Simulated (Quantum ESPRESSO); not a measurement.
# KCl (Fm-3m): thermal conductivity from displaced supercells, part 4 of 5

Wanted: κ(T) of KCl with its sensitivity to mesh, solver and scattering.

What experiment has found for this phase:
- thermal conductivity 7.1 W/m/K near room temperature (given in “Combining the AFLOW GIBBS and Elastic Libraries to efficiently and robustly screen thermo-mechanical properties of solids”, 2017, arXiv:1611.05714)
- thermal conductivity 7.1 W/m/K near room temperature (given in “Predicting the lattice thermal conductivity of solids by solving the Boltzmann transport equation: AFLOW - AAPL an automated, accurate and efficient framework”, 2017, arXiv:1611.05481)

Quantum ESPRESSO 7.5; DFT PBE, scalar-relativistic, plane waves, GBRV ultrasoft pseudopotentials.

So far. Step 3 (Relaxation): After the last step pw.x solved the final cell once more on a basis chosen for it, which moves the energy without moving the atoms. Step 4 (Ground state at this cell): On a basis chosen for the relaxed cell the pressure is 0.017 GPa, small enough for phonons. The relaxed cell has a = 6.303 Å (conventional setting).

## (5) Born charges and dielectric tensor

In a polar crystal the Born charges and ε∞ give the long-range dipole term that a finite supercell misses. They are those of this k-mesh and were not tested on a denser one; where the gap is small they converge slowly, and the LO modes with them.

Contents of ph.in:

```
phonons
 &inputph
    prefix='x',
    outdir='./tmp',
    fildyn='x.dyn',
    tr2_ph=1.0d-18,
    epsil=.true.,
 /
0.000000000 0.000000000 0.000000000
```

Contents of scf.in:

```
 &control
    calculation='scf',
    prefix='x',
    outdir='./tmp',
    pseudo_dir='./pseudo',
    tprnfor=.true.,
    tstress=.true.,
 /
 &system
    ibrav=0,
    nat=2,
    ntyp=2,
    ecutwfc=40.0,
    ecutrho=240.0,
    occupations='fixed',
    nbnd=10,
 /
 &electrons
    conv_thr=1.0d-12,
    mixing_beta=0.7,
    electron_maxstep=100,
 /
ATOMIC_SPECIES
 K      39.0983  K.upf
 Cl     35.4500  Cl.upf
CELL_PARAMETERS angstrom
     0.000000000    3.151319724    3.151319724
     3.151319724    0.000000000    3.151319724
     3.151319724    3.151319724    0.000000000
ATOMIC_POSITIONS crystal
 K      0.000000000   0.000000000   0.000000000
 Cl     0.500000000   0.500000000   0.500000000
K_POINTS automatic
 8 8 8 0 0 0
```

The run is started by

```sh
> OMP_NUM_THREADS=1 mpirun -n 8 ph.x -nk 8 -in ph.in > ph.out
```

Output:

```text
[banner, memory and clock lines left out]
Program PHONON v.7.5

     ./tmp/x.save/

     IMPORTANT: XC functional enforced from input :
     Exchange-correlation= PBE
                           (   1   4   3   4   0   0   0)
     Any further DFT definition will be discarded
     Please, verify this is what you really want

     G-vector sticks info

     negative rho (up, down):  1.457E-02 0.000E+00
     Reading collected, re-writing distributed wavefunctions in ./tmp/

     Number and degeneracy of irreps per q-point
       N         xq(1)         xq(2)         xq(3)   N irreps
       1   0.000000000   0.000000000   0.000000000       2
        3   3

     Calculation of q =    0.0000000   0.0000000   0.0000000

     phonons

     bravais-lattice index     =            0
     lattice parameter (alat)  =       8.4218  a.u.
     unit-cell volume          =     422.3806 (a.u.)^3
     number of atoms/cell      =            2
     number of atomic types    =            2
     kinetic-energy cut-off    =      40.0000  Ry
     charge density cut-off    =     240.0000  Ry
     convergence threshold     =      1.0E-18
     beta                      =       0.7000
     number of iterations used =            4
     Exchange-correlation= PBE
                           (   1   4   3   4   0   0   0)

     celldm(1)=    8.42183  celldm(2)=    0.00000  celldm(3)=    0.00000
     celldm(4)=    0.00000  celldm(5)=    0.00000  celldm(6)=    0.00000

     crystal axes: (cart. coord. in units of alat)
               a(1) = (  0.0000  0.7071  0.7071 )
               a(2) = (  0.7071  0.0000  0.7071 )
               a(3) = (  0.7071  0.7071  0.0000 )

     reciprocal axes: (cart. coord. in units 2 pi/alat)
               b(1) = ( -0.7071  0.7071  0.7071 )
               b(2) = (  0.7071 -0.7071  0.7071 )
               b(3) = (  0.7071  0.7071 -0.7071 )

     Atoms inside the unit cell:

     Cartesian axes

     site n.  atom      mass           positions (alat units)
        1  K      39.0983   tau(    1) = (    0.00000    0.00000    0.00000  )
        2  Cl     35.4500   tau(    2) = (    0.70711    0.70711    0.70711  )

     Computing dynamical matrix for
                    q = (   0.0000000   0.0000000   0.0000000 )

     49 Sym.Ops. (with q -> -q+G )

     G cutoff =  431.1855  (  26469 G-vectors)     FFT grid: ( 45, 45, 45)
     G cutoff =  287.4570  (  14331 G-vectors)  smooth grid: ( 36, 36, 36)
     number of k points=    29
                       cart. coord. in units 2pi/alat
        k(    1) = (   0.0000000   0.0000000   0.0000000), wk =   0.0039062
        k(    2) = (   0.0883883   0.0883883  -0.0883883), wk =   0.0312500
        k(    3) = (   0.1767767   0.1767767  -0.1767767), wk =   0.0312500
        k(    4) = (   0.2651650   0.2651650  -0.2651650), wk =   0.0312500
        k(    5) = (  -0.3535534  -0.3535534   0.3535534), wk =   0.0156250
        k(    6) = (   0.1767767   0.0000000   0.0000000), wk =   0.0234375
        k(    7) = (   0.2651650   0.0883883  -0.0883883), wk =   0.0937500
        k(    8) = (   0.3535534   0.1767767  -0.1767767), wk =   0.0937500
        k(    9) = (  -0.2651650  -0.4419417   0.4419417), wk =   0.0937500
        k(   10) = (  -0.1767767  -0.3535534   0.3535534), wk =   0.0937500
        k(   11) = (  -0.0883883  -0.2651650   0.2651650), wk =   0.0937500
        k(   12) = (   0.0000000  -0.1767767   0.1767767), wk =   0.0468750
        k(   13) = (   0.3535534   0.0000000   0.0000000), wk =   0.0234375
        k(   14) = (   0.4419417   0.0883883  -0.0883883), wk =   0.0937500
        k(   15) = (  -0.1767767  -0.5303301   0.5303301), wk =   0.0937500
        k(   16) = (  -0.0883883  -0.4419417   0.4419417), wk =   0.0937500
[...]
k(   22) = (   0.3535534   0.1767767   0.0000000), wk =   0.0937500
        k(   23) = (  -0.2651650  -0.4419417   0.6187184), wk =   0.1875000
        k(   24) = (  -0.1767767  -0.3535534   0.5303301), wk =   0.0937500
        k(   25) = (  -0.1767767  -0.5303301   0.7071068), wk =   0.0937500
        k(   26) = (  -0.0883883  -0.4419417   0.6187184), wk =   0.1875000
        k(   27) = (   0.0000000  -0.3535534   0.5303301), wk =   0.0937500
        k(   28) = (  -0.7071068   0.1767767  -0.0000000), wk =   0.0468750
        k(   29) = (  -0.7071068   0.3535534   0.0000000), wk =   0.0234375

     PseudoPot. # 1 for K  read from file:
     ./pseudo/K.upf
     Pseudo is Ultrasoft + core correction, Zval =  9.0
     Using radial grid of  841 points,  6 beta functions with:
                l(1) =   0
                l(2) =   0
                l(3) =   1
                l(4) =   1
                l(5) =   2
                l(6) =   2
     Q(r) pseudized with  6 coefficients,  rinner =    1.500   1.500   1.500
                                                       1.500   1.500

     PseudoPot. # 2 for Cl read from file:
     ./pseudo/Cl.upf
     Pseudo is Ultrasoft + core correction, Zval =  7.0
     Using radial grid of  909 points,  6 beta functions with:
                l(1) =   0
                l(2) =   0
                l(3) =   1
                l(4) =   1
                l(5) =   2
                l(6) =   2
     Q(r) pseudized with  8 coefficients,  rinner =    1.300   1.300   1.300
                                                       1.300   1.300

     Mode symmetry, O_h (m-3m)  point group:

     Electric field:
     Dielectric constant
     Born effective charges as d Force / d E

     Atomic displacements:
     There are    2 irreducible representations

     Representation     1      3 modes -  To be done

     Representation     2      3 modes -  To be done

     Alpha used in Ewald sum =   2.4000

     negative rho (up, down):  1.457E-02 0.000E+00

     Electric Fields Calculation

      thresh= 1.000E-02 alpha_mix =  0.700 |ddv_scf|^2 =  1.103E-07

      thresh= 3.321E-05 alpha_mix =  0.700 |ddv_scf|^2 =  1.436E-08

      thresh= 1.199E-05 alpha_mix =  0.700 |ddv_scf|^2 =  1.072E-09

      thresh= 3.274E-06 alpha_mix =  0.700 |ddv_scf|^2 =  2.446E-11

      thresh= 4.945E-07 alpha_mix =  0.700 |ddv_scf|^2 =  2.949E-13

      thresh= 5.430E-08 alpha_mix =  0.700 |ddv_scf|^2 =  1.142E-15

      thresh= 3.379E-09 alpha_mix =  0.700 |ddv_scf|^2 =  1.215E-16

      thresh= 1.102E-09 alpha_mix =  0.700 |ddv_scf|^2 =  1.095E-18

      thresh= 1.046E-10 alpha_mix =  0.700 |ddv_scf|^2 =  4.347E-20

     End of electric fields calculation

          Dielectric constant in cartesian axis

          (       2.318665757      -0.000000000       0.000000000 )
          (      -0.000000000       2.318665757       0.000000000 )
          (       0.000000000       0.000000000       2.318665757 )

          Effective charges (d Force / dE) in cartesian axis without acoustic sum rule applied (asr)

           atom    1  K     Mean Z*:        1.11292
      Ex  (        1.11292        0.00000       -0.00000 )
      Ey  (        0.00000        1.11292        0.00000 )
      Ez  (        0.00000        0.00000        1.11292 )
           atom    2  Cl    Mean Z*:       -1.12576
      Ex  (       -1.12576        0.00000        0.00000 )
      Ey  (        0.00000       -1.12576        0.00000 )
      Ez  (        0.00000        0.00000       -1.12576 )

          Effective charges Sum: Mean:       -0.01284
             -0.01284        0.00000        0.00000
              0.00000       -0.01284        0.00000
              0.00000        0.00000       -0.01284

          Effective charges (d Force / dE) in cartesian axis with asr applied:
           atom    1  K     Mean Z*:        1.11934
      E*x (        1.11934       -0.00000       -0.00000 )
      E*y (       -0.00000        1.11934       -0.00000 )
      E*z (       -0.00000       -0.00000        1.11934 )
           atom    2  Cl    Mean Z*:       -1.11934
      E*x (       -1.11934        0.00000        0.00000 )
      E*y (        0.00000       -1.11934        0.00000 )
      E*z (        0.00000        0.00000       -1.11934 )

     Representation #   1 modes #   1   2   3

     Self-consistent Calculation

      thresh= 1.000E-02 alpha_mix =  0.700 |ddv_scf|^2 =  2.206E-07

      thresh= 4.697E-05 alpha_mix =  0.700 |ddv_scf|^2 =  3.264E-08

      thresh= 1.807E-05 alpha_mix =  0.700 |ddv_scf|^2 =  2.659E-10

      thresh= 1.631E-06 alpha_mix =  0.700 |ddv_scf|^2 =  1.288E-11

      thresh= 3.589E-07 alpha_mix =  0.700 |ddv_scf|^2 =  4.173E-13

      thresh= 6.460E-08 alpha_mix =  0.700 |ddv_scf|^2 =  9.286E-16

      thresh= 3.047E-09 alpha_mix =  0.700 |ddv_scf|^2 =  8.860E-17

      thresh= 9.413E-10 alpha_mix =  0.700 |ddv_scf|^2 =  5.473E-19

     End of self-consistent calculation

     Convergence has been achieved

     Representation #   2 modes #   4   5   6

     Self-consistent Calculation

      thresh= 1.000E-02 alpha_mix =  0.700 |ddv_scf|^2 =  5.169E-07

      thresh= 7.190E-05 alpha_mix =  0.700 |ddv_scf|^2 =  7.389E-08

      thresh= 2.718E-05 alpha_mix =  0.700 |ddv_scf|^2 =  3.856E-10

      thresh= 1.964E-06 alpha_mix =  0.700 |ddv_scf|^2 =  2.783E-11

      thresh= 5.275E-07 alpha_mix =  0.700 |ddv_scf|^2 =  2.914E-13

      thresh= 5.398E-08 alpha_mix =  0.700 |ddv_scf|^2 =  1.622E-15

      thresh= 4.028E-09 alpha_mix =  0.700 |ddv_scf|^2 =  9.128E-17

      thresh= 9.554E-10 alpha_mix =  0.700 |ddv_scf|^2 =  3.601E-19

     End of self-consistent calculation

     Convergence has been achieved

     Number of q in the star =    1
     List of q in the star:
          1   0.000000000   0.000000000   0.000000000

          Dielectric constant in cartesian axis

          (       2.318665757      -0.000000000       0.000000000 )
          (      -0.000000000       2.318665757       0.000000000 )
          (       0.000000000       0.000000000       2.318665757 )

          Effective charges (d Force / dE) in cartesian axis without acoustic sum rule applied (asr)

           atom    1  K     Mean Z*:        1.11292
      Ex  (        1.11292        0.00000       -0.00000 )
      Ey  (        0.00000        1.11292        0.00000 )
      Ez  (        0.00000        0.00000        1.11292 )
           atom    2  Cl    Mean Z*:       -1.12576
      Ex  (       -1.12576        0.00000        0.00000 )
      Ey  (        0.00000       -1.12576        0.00000 )
      Ez  (        0.00000        0.00000       -1.12576 )

          Effective charges Sum: Mean:       -0.01284
             -0.01284        0.00000        0.00000
              0.00000       -0.01284        0.00000
              0.00000        0.00000       -0.01284

          Effective charges (d Force / dE) in cartesian axis with asr applied:
           atom    1  K     Mean Z*:        1.11934
      E*x (        1.11934       -0.00000       -0.00000 )
      E*y (       -0.00000        1.11934       -0.00000 )
      E*z (       -0.00000       -0.00000        1.11934 )
           atom    2  Cl    Mean Z*:       -1.11934
      E*x (       -1.11934        0.00000        0.00000 )
      E*y (        0.00000       -1.11934        0.00000 )
      E*z (        0.00000        0.00000       -1.11934 )

     Diagonalizing the dynamical matrix

     q = (    0.000000000   0.000000000   0.000000000 )

 **************************************************************************
     freq (    1) =      -0.105745 [THz] =      -3.527273 [cm-1]
     freq (    2) =      -0.105745 [THz] =      -3.527273 [cm-1]
     freq (    3) =      -0.105745 [THz] =      -3.527273 [cm-1]
     freq (    4) =       4.130460 [THz] =     137.777309 [cm-1]
     freq (    5) =       4.130460 [THz] =     137.777309 [cm-1]
     freq (    6) =       4.130460 [THz] =     137.777309 [cm-1]
 **************************************************************************

     Mode symmetry, O_h (m-3m)  point group:

     freq (   1-   3) =         -3.5  [cm-1]   --> T_1u G_15  G_4- I
     freq (   4-   6) =        137.8  [cm-1]   --> T_1u G_15  G_4- I
```

The job ended after 69 s (8 MPI ranks of Arm Neoverse V1, shared host; 9.1 min of CPU time).

This step gave:

| Quantity | Value |
| --- | --- |
| Γ frequencies | -3.53, -3.53, -3.53, 137.8, 137.8, 137.8 cm⁻¹ (negative: imaginary) |
| Γ symmetry | T_1u G_15 G_4- I, T_1u G_15 G_4- I, T_1u G_15 G_4- I, T_1u G_15 G_4- I, T_1u G_15 G_4- I, T_1u G_15 G_4- I |

ε∞:

```
2.32 0.00 0.00
0.00 2.32 0.00
0.00 0.00 2.32
```

Born charge (rows field, columns displacement), before the sum rule (e), principal values of the symmetric part by kind of site:

```
atom  atoms with these values    low  middle   high   mean
  K1                        1   1.11    1.11   1.11   1.11
 Cl2                        1  -1.13   -1.13  -1.13  -1.13
```

In full for K1:

```
1.11 0.00 0.00
0.00 1.11 0.00
0.00 0.00 1.11
```

The Born charges sum to zero within 0.013 e; the rest is removed before use. Acoustic frequencies in this log differ from zero by the error of the sum rule, which ph.x does not impose.

[end of part 4 of 5]

[Logs are printed without paths, hosts, clocks, repeated set-up lines and the standing remarks that a program may print on its own settings, such as how far it seeks lower states.]

[Hosts, paths, dates, database ids (printed as entryN), source tags and the programs' standing remarks are cut or masked in the printed files.]

[A step with changed settings may run another functional than the one named; its input shows which.]

[Of the runs on displaced cells, only some may be shown.]
